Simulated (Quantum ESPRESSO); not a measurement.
# BAs under uniaxial strain along [110], part 2 of 4

How do the gap, the valleys and the masses of BAs change under stress along [110]? The cell was relaxed beforehand at this level; its volume lies 2.0 % over that of the starting entry.

Quantum ESPRESSO 7.5; DFT PBE, scalar-relativistic, plane waves, PseudoDojo norm-conserving pseudopotentials, table sr-pbe-0.4.1-standard.

So far, gap (eV): step 4 (band edges, strain +0 %) 1.21; step 6 (strain -0.005) 1.16.

## 8. Band edges, strain +0.5 %

The input, bands.in:

```
&control
  verbosity = 'high'
   calculation = 'bands'
   prefix = 'x'
   outdir = './tmp'
   pseudo_dir = './pseudo'
/
&system
  nbnd = 17
   ibrav = 0
   nat = 2
   ntyp = 2
   ecutwfc = 84.0
   occupations = 'smearing'
   smearing = 'gaussian'
   degauss = 0.001
/
&electrons
  diago_full_acc = .true.
  diago_thr_init = 1.0d-9
   conv_thr = 1.0d-10
   mixing_beta = 0.7
   electron_maxstep = 100
/
ATOMIC_SPECIES
 B      10.8100  B.upf
 As     74.9216  As.upf
CELL_PARAMETERS angstrom
     0.006066258    2.410342437    2.401728225
     2.410342437    0.006066258    2.401728225
     2.416408695    2.416408695    0.000000000
ATOMIC_POSITIONS crystal
 B     -0.000211729  -0.000211729   0.000211729
 As     0.750211729   0.750211729   0.749788271
K_POINTS crystal
 159
   0.000210586 -0.398330581 -0.398119994 1
   0.000249205 -0.382985864 -0.382736659 1
   0.015555303 -0.398291962 -0.382736659 1
   0.015500463 -0.383040704 -0.398119994 1
   0.011088247 -0.387452920 -0.376364673 1
  -0.010612459 -0.387507535 -0.398119994 1
   0.011049470 -0.376668652 -0.387242334 1
  -0.010573681 -0.398291803 -0.387242334 1
      [... 151 more points cut here ...]
```

The run is started by

```console
OMP_NUM_THREADS=1 mpirun -n 4 pw.x -nk 4 -in bands.in > bands.out
```

What it wrote:

```text
[banner, memory and clock lines left out]
Program PWSCF v.7.5

     Atomic positions and unit cell read from directory:
     ./tmp/x.save/

     Message from routine setup:
     using ibrav=0 with symmetry is DISCOURAGED, use correct ibrav instead

     G-vector sticks info

     bravais-lattice index     =            0
     lattice parameter (alat)  =       6.4301  a.u.
     unit-cell volume          =     188.3238 (a.u.)^3
     number of atoms/cell      =            2
     number of atomic types    =            2
     number of electrons       =        18.00
[...]
k =-0.5407 0.0017 0.0000 (  2453 PWs)   bands (ev):

   -24.9152 -24.8988 -24.8986 -24.8982 -24.8892  -1.2902   4.0487   7.2976
[...]
30.2127

          k =-0.5623 0.0234 0.0000 (  2453 PWs)   bands (ev):

[...]
29.9051

          k =-0.5623 0.0017 0.0217 (  2445 PWs)   bands (ev):

[...]
29.9515

     [... levels at further points cut ...]
          k = 0.0094-0.0094-0.0094 (  2435 PWs)   bands (ev):

   -24.9114 -24.9109 -24.9108 -24.8939 -24.8938  -4.2172  10.9281  10.9414
    10.9761  14.2030  14.2137  14.2796  15.3726  20.4699  23.9319  24.0301
    25.3338

     XML data file, pseudopotentials, collected wavefunctions
```

Run time: 20 s. Hardware: 4 MPI ranks of Arm Neoverse V1, shared host; peak memory 0.1 GiB.

Principal masses from central differences at 0.008 and 0.03 1/Å; none where several bands meet, where no mass tensor could be fitted or where the gap at the point is too small for a parabola; 0.04 and 0.08 1/Å away from Γ, extrapolated to zero step, since the plane-wave count jumps with k; none for the valence maximum, since another band lies close below it and the curvature changes within a few kT or between the two step lengths. Band extrema:

```
      band          point       k1       k2       k3  valleys in the zone  degeneracy  E - E_VBM (eV)  direct gap there (eV)  m1 (m_e)  m2 (m_e)  m3 (m_e)  DOS mass of one valley (m_e)  conductivity mass (m_e)  non-parabolicity (1/eV)
conduction  (0,-0.4,-0.4)  2.00e-4  -0.3983  -0.3981                    4           1           1.211                  4.966     0.216     0.217       1.1                         0.372                    0.296                        -
conduction  (-0.4,-0.4,0)  -0.3988  -0.3988        0                    2           1           1.163                  4.919     0.205     0.231       1.1                         0.373                    0.296                        -
   valence              Γ        0        0        0                    1           1               0                  3.209         -         -         -                             -                        -                        -
```

The gap is 1.163 eV, -51 meV against the first member of the series.

## 9. Cell, strain -1 %

The cell differs from the one that the last finished run ended in (c 3.417 → 3.366 Å, α 59.9 → 60.3°, β 59.9 → 60.3°; other edges change by under 0.2 %).

The input, relax.in:

```
&control
   calculation = 'relax'
   prefix = 'x'
   outdir = './tmp'
   pseudo_dir = './pseudo'
   tprnfor = .true.
   tstress = .true.
   forc_conv_thr = 1.5d-04
   etot_conv_thr = 1.0d-06
   nstep = 40
/
&system
   ibrav = 0
   nat = 2
   ntyp = 2
   ecutwfc = 84.0
   occupations = 'smearing'
   smearing = 'gaussian'
   degauss = 0.001
/
&electrons
   conv_thr = 1.0d-10
   mixing_beta = 0.7
   electron_maxstep = 100
/
&ions
/
ATOMIC_SPECIES
 B      10.8100  B.upf
 As     74.9216  As.upf
CELL_PARAMETERS angstrom
    -0.012364640    2.392707534    2.410066982
     2.392707534   -0.012364640    2.410066982
     2.380342893    2.380342893    0.000000000
ATOMIC_POSITIONS crystal
 B      0.000000000   0.000000000   0.000000000
 As     0.750000000   0.750000000   0.750000000
K_POINTS automatic
 8 8 8 0 0 0
```

The run is started by

```console
OMP_NUM_THREADS=1 mpirun -n 4 pw.x -nk 4 -in relax.in > relax.out
```

What it wrote:

```text
[banner, memory and clock lines left out]
Program PWSCF v.7.5

     Message from routine setup:
     using ibrav=0 with symmetry is DISCOURAGED, use correct ibrav instead

     G-vector sticks info

     bravais-lattice index     =            0
     lattice parameter (alat)  =       6.4177  a.u.
     unit-cell volume          =     186.2187 (a.u.)^3
     number of atoms/cell      =            2
     number of atomic types    =            2
[...]
bfgs converged in   4 scf cycles and   3 bfgs steps
     (criteria: energy <  1.0E-06 Ry, force <  1.5E-04 Ry/Bohr)

     End of BFGS Geometry Optimization

     Final energy             =    -218.0189519510 Ry

     File ./tmp/x.bfgs deleted, as requested
Begin final coordinates

ATOMIC_POSITIONS (crystal)
B                0.0004470114        0.0004470114       -0.0004470114
As               0.7495529886        0.7495529886        0.7504470114
End final coordinates

     XML data file, charge density, pseudopotentials, collected wavefunctions
[key lines of the parts left out:]
!    total energy              =    -218.01895195 Ry
the Fermi energy is    12.2014 ev
convergence has been achieved in   2 iterations
```

The job ended after 32 s (4 MPI ranks; peak memory 0.1 GiB; 2.1 min of CPU time).

No atom moved by 0.005 Å in the relaxation.

With a free strain of +0.03 % and +0.24 %, built into this cell, the stress on the free axes is gone.

## 10. Band edges, strain -1 %

The input, bands.in:

```
&control
  verbosity = 'high'
   calculation = 'bands'
   prefix = 'x'
   outdir = './tmp'
   pseudo_dir = './pseudo'
/
&system
  nbnd = 17
   ibrav = 0
   nat = 2
   ntyp = 2
   ecutwfc = 84.0
   occupations = 'smearing'
   smearing = 'gaussian'
   degauss = 0.001
/
&electrons
  diago_full_acc = .true.
  diago_thr_init = 1.0d-9
   conv_thr = 1.0d-10
   mixing_beta = 0.7
   electron_maxstep = 100
/
ATOMIC_SPECIES
 B      10.8100  B.upf
 As     74.9216  As.upf
CELL_PARAMETERS angstrom
    -0.012364640    2.392707534    2.410066982
     2.392707534   -0.012364640    2.410066982
     2.380342893    2.380342893    0.000000000
ATOMIC_POSITIONS crystal
 B      0.000447011   0.000447011  -0.000447011
 As     0.749552989   0.749552989   0.750447011
K_POINTS crystal
 159
  -0.000428330 -0.398685147 -0.399113478 1
  -0.000507046 -0.383452698 -0.383959744 1
   0.014804119 -0.398763863 -0.383959744 1
   0.014914633 -0.383342184 -0.399113478 1
   0.010286977 -0.387969839 -0.377682862 1
  -0.011254959 -0.387858518 -0.399113478 1
   0.010365122 -0.377065066 -0.388398170 1
  -0.011333104 -0.398763292 -0.388398170 1
      [... 151 more points cut here ...]
```

The run is started by

```console
OMP_NUM_THREADS=1 mpirun -n 4 pw.x -nk 4 -in bands.in > bands.out
```

What it wrote:

```text
[banner, memory and clock lines left out]
Program PWSCF v.7.5

     Atomic positions and unit cell read from directory:
     ./tmp/x.save/

     Message from routine setup:
     using ibrav=0 with symmetry is DISCOURAGED, use correct ibrav instead

     G-vector sticks info

     bravais-lattice index     =            0
     lattice parameter (alat)  =       6.4177  a.u.
     unit-cell volume          =     186.2187 (a.u.)^3
     number of atoms/cell      =            2
     number of atomic types    =            2
     number of electrons       =        18.00
[...]
k =-0.5443-0.0035 0.0000 (  2421 PWs)   bands (ev):

   -24.7532 -24.7365 -24.7361 -24.7354 -24.7258  -1.1499   4.2174   7.3960
[...]
30.4520

          k =-0.5659 0.0181 0.0000 (  2429 PWs)   bands (ev):

[...]
30.1785

          k =-0.5659-0.0035 0.0216 (  2424 PWs)   bands (ev):

[...]
30.1235

     [... levels at further points cut ...]
          k = 0.0094-0.0094-0.0094 (  2426 PWs)   bands (ev):

   -24.7495 -24.7493 -24.7484 -24.7309 -24.7308  -4.1390  11.0729  11.1073
    11.2009  14.3340  14.4475  14.4908  15.6996  20.7041  24.1047  24.3133
    25.4511

     XML data file, pseudopotentials, collected wavefunctions
```

Wall time 19 s (4 MPI ranks); peak memory 0.1 GiB; 75 s of CPU time.

Principal masses from central differences at 0.008 and 0.03 1/Å; none where several bands meet, where no mass tensor could be fitted or where the gap at the point is too small for a parabola; 0.04 and 0.08 1/Å away from Γ, extrapolated to zero step, since the plane-wave count jumps with k. Band extrema:

```
      band          point        k1       k2       k3  valleys in the zone  degeneracy  E - E_VBM (eV)  direct gap there (eV)  m1 (m_e)  m2 (m_e)  m3 (m_e)  DOS mass of one valley (m_e)  conductivity mass (m_e)  non-parabolicity (1/eV)
conduction  (0,-0.4,-0.4)  -4.00e-4  -0.3987  -0.3991                    4           1           1.112                  4.983     0.215     0.217      1.09                         0.371                    0.295                        -
conduction  (-0.4,-0.4,0)   -0.4014  -0.4014        0                    2           1           1.196                  4.943     0.191     0.251      1.15                          0.38                    0.297                        -
   valence              Γ         0        0        0                    1           1               0                  3.118     0.122     0.241      1.88                         0.381                    0.232                        -
```

The gap is 1.112 eV, -102 meV against the first member of the series.

## 11. Cell, strain +1 %

The cell differs from the one that the last finished run ended in (a 3.396 → 3.405 Å, b 3.396 → 3.405 Å, c 3.366 → 3.434 Å, α 60.3 → 59.7°, β 60.3 → 59.7°).

Edit relax.in of step 9 so:

```diff
@@ -31,5 +31,5 @@
 CELL_PARAMETERS angstrom
-    -0.012364640    2.392707534    2.410066982
-     2.392707534   -0.012364640    2.410066982
-     2.380342893    2.380342893    0.000000000
+     0.012187038    2.416243590    2.398912061
+     2.416243590    0.012187038    2.398912061
+     2.428430629    2.428430629    0.000000000
 ATOMIC_POSITIONS crystal
```

The run is started by

```console
OMP_NUM_THREADS=1 mpirun -n 4 pw.x -nk 4 -in relax.in > relax.out
```

What it wrote:

```text
[banner, memory and clock lines left out]
Program PWSCF v.7.5

     Message from routine setup:
     using ibrav=0 with symmetry is DISCOURAGED, use correct ibrav instead

     G-vector sticks info

     bravais-lattice index     =            0
     lattice parameter (alat)  =       6.4343  a.u.
     unit-cell volume          =     189.0215 (a.u.)^3
     number of atoms/cell      =            2
     number of atomic types    =            2
[...]
bfgs converged in   4 scf cycles and   3 bfgs steps
     (criteria: energy <  1.0E-06 Ry, force <  1.5E-04 Ry/Bohr)

     End of BFGS Geometry Optimization

     Final energy             =    -218.0189659013 Ry

     File ./tmp/x.bfgs deleted, as requested
Begin final coordinates

ATOMIC_POSITIONS (crystal)
B               -0.0004190640       -0.0004190640        0.0004190640
As               0.7504190640        0.7504190640        0.7495809360
End final coordinates

     XML data file, charge density, pseudopotentials, collected wavefunctions
[key lines of the parts left out:]
!    total energy              =    -218.01896590 Ry
the Fermi energy is    11.8575 ev
convergence has been achieved in   1 iterations
```

The job ended after 30 s (4 MPI ranks; peak memory 0.1 GiB; 2 min of CPU time).

With a free strain of -0.01 % and -0.23 %, built into this cell, the stress on the free axes is gone.

## 12. Band edges, strain +1 %

The input, bands.in:

```
&control
  verbosity = 'high'
   calculation = 'bands'
   prefix = 'x'
   outdir = './tmp'
   pseudo_dir = './pseudo'
/
&system
  nbnd = 17
   ibrav = 0
   nat = 2
   ntyp = 2
   ecutwfc = 84.0
   occupations = 'smearing'
   smearing = 'gaussian'
   degauss = 0.001
/
&electrons
  diago_full_acc = .true.
  diago_thr_init = 1.0d-9
   conv_thr = 1.0d-10
   mixing_beta = 0.7
   electron_maxstep = 100
/
ATOMIC_SPECIES
 B      10.8100  B.upf
 As     74.9216  As.upf
CELL_PARAMETERS angstrom
     0.012187038    2.416243590    2.398912061
     2.416243590    0.012187038    2.398912061
     2.428430629    2.428430629    0.000000000
ATOMIC_POSITIONS crystal
 B     -0.000419064  -0.000419064   0.000419064
 As     0.750419064   0.750419064   0.749580936
K_POINTS crystal
 159
   0.000424664 -0.398229097 -0.397804433 1
   0.000502249 -0.382846812 -0.382344563 1
   0.015806948 -0.398151512 -0.382344563 1
   0.015696612 -0.382957148 -0.397804433 1
   0.011356442 -0.387297318 -0.375940876 1
  -0.010397393 -0.387407040 -0.397804433 1
   0.011278423 -0.376553281 -0.386872654 1
  -0.010319374 -0.398151077 -0.386872654 1
      [... 151 more points cut here ...]
```

The run is started by

```console
OMP_NUM_THREADS=1 mpirun -n 4 pw.x -nk 4 -in bands.in > bands.out
```

What it wrote:

```text
[banner, memory and clock lines left out]
Program PWSCF v.7.5

     Atomic positions and unit cell read from directory:
     ./tmp/x.save/

     Message from routine setup:
     using ibrav=0 with symmetry is DISCOURAGED, use correct ibrav instead

     G-vector sticks info

     bravais-lattice index     =            0
     lattice parameter (alat)  =       6.4343  a.u.
     unit-cell volume          =     189.0215 (a.u.)^3
     number of atoms/cell      =            2
     number of atomic types    =            2
     number of electrons       =        18.00
[...]
k =-0.5395 0.0034-0.0000 (  2453 PWs)   bands (ev):

   -24.9682 -24.9522 -24.9517 -24.9511 -24.9425  -1.3355   3.9936   7.2611
[...]
30.0705

          k =-0.5612 0.0251-0.0000 (  2461 PWs)   bands (ev):

[...]
29.7802

          k =-0.5612 0.0034 0.0217 (  2454 PWs)   bands (ev):

[...]
29.8125

     [... levels at further points cut ...]
          k = 0.0094-0.0094-0.0094 (  2435 PWs)   bands (ev):

   -24.9646 -24.9637 -24.9636 -24.9472 -24.9471  -4.2428  10.8419  10.8908
    10.9378  14.1102  14.1241  14.2626  15.2791  20.3956  23.8087  24.0026
    25.2232

     XML data file, pseudopotentials, collected wavefunctions
```

Elapsed: 20 s, on 4 MPI ranks; peak memory 0.1 GiB.

Principal masses from central differences at 0.008 and 0.03 1/Å; none where several bands meet, where no mass tensor could be fitted or where the gap at the point is too small for a parabola; 0.04 and 0.08 1/Å away from Γ, extrapolated to zero step, since the plane-wave count jumps with k; none for the valence maximum, since another band lies close below it and the curvature changes within a few kT or between the two step lengths. Band extrema:

```
      band          point       k1       k2       k3  valleys in the zone  degeneracy  E - E_VBM (eV)  direct gap there (eV)  m1 (m_e)  m2 (m_e)  m3 (m_e)  DOS mass of one valley (m_e)  conductivity mass (m_e)  non-parabolicity (1/eV)
conduction  (0,-0.4,-0.4)  4.00e-4  -0.3982  -0.3978                    4           1           1.209                  4.956     0.216     0.217       1.1                         0.372                    0.296                        -
conduction  (-0.4,-0.4,0)  -0.4003  -0.4003        0                    2           1           1.109                  4.863     0.195     0.248      1.13                         0.379                    0.298                        -
   valence              Γ        0        0        0                    1           1               0                  3.153         -         -         -                             -                        -                        -
```

The gap is 1.109 eV, -105 meV against the first member of the series.

## 13. Cell, strain -1.5 %

The cell differs from the one that the last finished run ended in (a 3.405 → 3.394 Å, b 3.405 → 3.394 Å, c 3.434 → 3.349 Å, α 59.7 → 60.4°, β 59.7 → 60.4°, γ 59.9 → 60.1°).

Edit relax.in of step 11 so:

```diff
@@ -31,5 +31,5 @@
 CELL_PARAMETERS angstrom
-     0.012187038    2.416243590    2.398912061
-     2.416243590    0.012187038    2.398912061
-     2.428430629    2.428430629    0.000000000
+    -0.018388572    2.386709531    2.412969922
+     2.386709531   -0.018388572    2.412969922
+     2.368320960    2.368320960    0.000000000
 ATOMIC_POSITIONS crystal
```

The run is started by

```console
OMP_NUM_THREADS=1 mpirun -n 4 pw.x -nk 4 -in relax.in > relax.out
```

What it wrote:

```text
[banner, memory and clock lines left out]
Program PWSCF v.7.5

     Message from routine setup:
     using ibrav=0 with symmetry is DISCOURAGED, use correct ibrav instead

     G-vector sticks info

     bravais-lattice index     =            0
     lattice parameter (alat)  =       6.4137  a.u.
     unit-cell volume          =     185.5034 (a.u.)^3
     number of atoms/cell      =            2
     number of atomic types    =            2
[...]
bfgs converged in   4 scf cycles and   3 bfgs steps
     (criteria: energy <  1.0E-06 Ry, force <  1.5E-04 Ry/Bohr)

     End of BFGS Geometry Optimization

     Final energy             =    -218.0187052057 Ry

     File ./tmp/x.bfgs deleted, as requested
Begin final coordinates

ATOMIC_POSITIONS (crystal)
B                0.0006734722        0.0006734722       -0.0006734722
As               0.7493265278        0.7493265278        0.7506734722
End final coordinates

     XML data file, charge density, pseudopotentials, collected wavefunctions
[key lines of the parts left out:]
!    total energy              =    -218.01870521 Ry
the Fermi energy is    12.2989 ev
convergence has been achieved in   1 iterations
```

Run time: 32 s. Hardware: 4 MPI ranks; peak memory 0.1 GiB.

With a free strain of +0.03 % and +0.36 %, built into this cell, the stress on the free axes is gone.

(Continued in part 3 of 4.)

[Launcher and loader lines and one remark on files are left out of these logs.]

[Logs are printed without paths, hosts, clocks, repeated set-up lines and the standing remarks that a program may print on its own settings, such as how far it seeks lower states.]

[Hosts, paths, dates, database ids (printed as entryN), source tags and the programs' standing remarks are cut or masked in the printed files.]
